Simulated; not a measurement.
Records of electronic-structure calculations.

### Relaxing a frame of liquid aqueous FeCl2 from 298 K (168 atoms)

The cell holds 168 atoms: 55 O, 110 H, 1 Fe and 2 Cl. Cell: a = 11.361 Å, b = 11.368 Å, c = 12.077 Å, α = 92.8°, β = 90.9°, γ = 90.8°. 55 H2O, 1 Fe2+, 2 Cl- placed at random, at 1.1 g/cm^3; overlaps pushed apart, then 10 ps at 398 K with divalent ions of Li, Roberts, Chakravorty and Merz (J. Chem. Theory Comput. 9, 2733 (2013)); Joung-Cheatham ions (J. Phys. Chem. B 112, 9020 (2008)); SPC/E water (Berendsen, Grigera and Straatsma, J. Phys. Chem. 91, 6269 (1987)). Snapshot after 20 ps at 298 K and fixed volume.; then relaxed.

* method: Kohn-Sham DFT, PBEsol, PAW (set soft_2), plane waves
* program: unnamed code
* settings of one run: cutoff 420 eV, 1×1×1 k-mesh, Fermi-Dirac occupations, smearing width 0.025 eV, collinear spin, threads 4, repeats 1×1×1, starting moments on Fe, summing to 4 μB
* cost: 3 runs, 15 min in all on 4 threads of AMD EPYC 9R45, shared host (the runs of this entry)
* notes: The run is spin-polarised, with a total moment of 4.00 μB a cell (absolute 4.06). One k-point samples the zone, so gaps and level spacings can miss the band edges. The program’s warnings: xc potential rough in thin density. The highest filled and lowest empty levels differ by 0.355 eV (at Γ alone); a semilocal functional tends to put such gaps too low. In a disordered cell it changes from sample to sample and from frame to frame. Without a Hubbard term or exact exchange, open shells on Fe are likely too delocalised.
* energy change in the relaxation: -71.62 meV/atom
* r.m.s. displacement: 0.881 Å
* largest displacement: 1.864 Å
* free energy per atom: -233.1949 eV/atom
* pressure: 0.002909 GPa
* r.m.s. force component: 0.00316 eV/Å
* spacing of highest filled and lowest empty level: 0.3548 eV
* wall time of the 3 DFT runs: 15 min

Relaxation lowers the energy by 71.6 meV/atom and moves atoms by 0.88 Å r.m.s.; the r.m.s. force component goes from 0.46 to 0.0032 eV/Å, the pressure goes from -2.1 to 0.0029 GPa, and the gap from 0.191 to 0.355 eV. Displacements are taken in the final cell, so they leave out its strain. By the final cutoffs no bond was broken or made. The cell shrank by 7.3 % in volume.

[Hosts, paths, dates, database ids (printed as entryN), source tags and the programs' standing remarks are cut or masked in the printed files.]
